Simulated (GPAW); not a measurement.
The P K edge of atom 1 in LiPF6 (R-3), with 6 F at 1.62 Å (octahedral, site symmetry -3), was computed in 2 ways: full core hole (charged cell) and no core hole. Program and functional: GPAW, LDA, Gaussian full width 0.9 eV up to 4 eV, rising linearly to 3.5 eV at 25 eV; cells of 8 atoms.

Each run is counted from its own lowest empty level or Fermi level and scaled to a mean of 1 over its first 20 eV.

```tsv
E (eV)	run 1	run 2
-2.00	0.00	0.00
-1.25	0.00	0.00
-0.50	0.00	0.00
0.25	0.00	0.00
1.00	0.00	0.01
1.75	0.00	0.00
2.50	0.00	0.00
3.25	0.19	0.22
4.00	6.50	1.11
4.75	13.03	3.03
5.50	2.30	4.25
6.25	0.21	3.99
7.00	0.30	3.09
7.75	0.35	2.57
8.50	0.33	2.34
9.25	0.33	1.33
10.00	0.41	0.49
10.75	0.34	0.27
11.50	0.19	0.28
12.25	0.10	0.33
13.00	0.09	0.37
13.75	0.12	0.37
14.50	0.17	0.37
15.25	0.19	0.38
16.00	0.20	0.39
16.75	0.22	0.34
17.50	0.24	0.28
18.25	0.25	0.25
19.00	0.23	0.26
19.75	0.21	0.27
20.50	0.19	0.29
21.25	0.20	0.31
22.00	0.22	0.33
22.75	0.24	0.35
23.50	0.26	0.38
24.25	0.29	0.42
25.00	0.32	0.47
25.75	0.36	0.51
26.50	0.39	0.53
27.25	0.43	0.52
28.00	0.45	0.48
28.75	0.45	0.43
29.50	0.43	0.40
30.25	0.38	0.38
```

Which run is which?

Run 1: full core hole (charged cell) (area from −2 to 6 eV 16.6, main maxima 4.6 eV (13.94)). Run 2: no core hole (area from −2 to 6 eV 7.0, main maxima 5.6 eV (4.26) and 15.7 eV (0.39)). With each curve scaled to its own mean, the area from −2 to 6 eV with the hole is 16.6 against 7.0, and the centre of weight from −1 to 20 eV moves by -2.0 eV: the hole pulls the absorber's empty states down.

What the underlying runs cost (GPAW, LDA, LiPF6, 8 atoms, cutoff 500 eV), all on 4 MPI ranks of AMD EPYC 9R14 (Zen 4), shared host:

| run | k-mesh | spectrum's k-mesh | empty bands | core hole | wall time |
| --- | --- | --- | --- | --- | --- |
| SCF | 6×6×6 | – | – | – | 27 s |
| core-level spectrum | 6×6×6 | 6×6×6 | 53 | – | 64 s |
| core-level spectrum | 5×5×5 | 7×7×7 | 53 | FCH | 57 s |

[Banner, clock and machine lines of the logs are left out without a mark of their own.]

[Logs are printed without paths, hosts, clocks, repeated set-up lines and the standing remarks that a program may print on its own settings, such as how far it seeks lower states.]

[Hosts, paths, dates, database ids (printed as entryN), source tags and the programs' standing remarks are cut or masked in the printed files.]

[Lists of maxima count a maximum above −3 eV only where it reaches 4 % of the highest in the window and stands out from its surroundings by 2 % of it (1.5 % where it reaches 55 %); shoulders and weaker maxima are passed over, and of the rest the first, up to two pre-edge ones and the few strongest are named.]
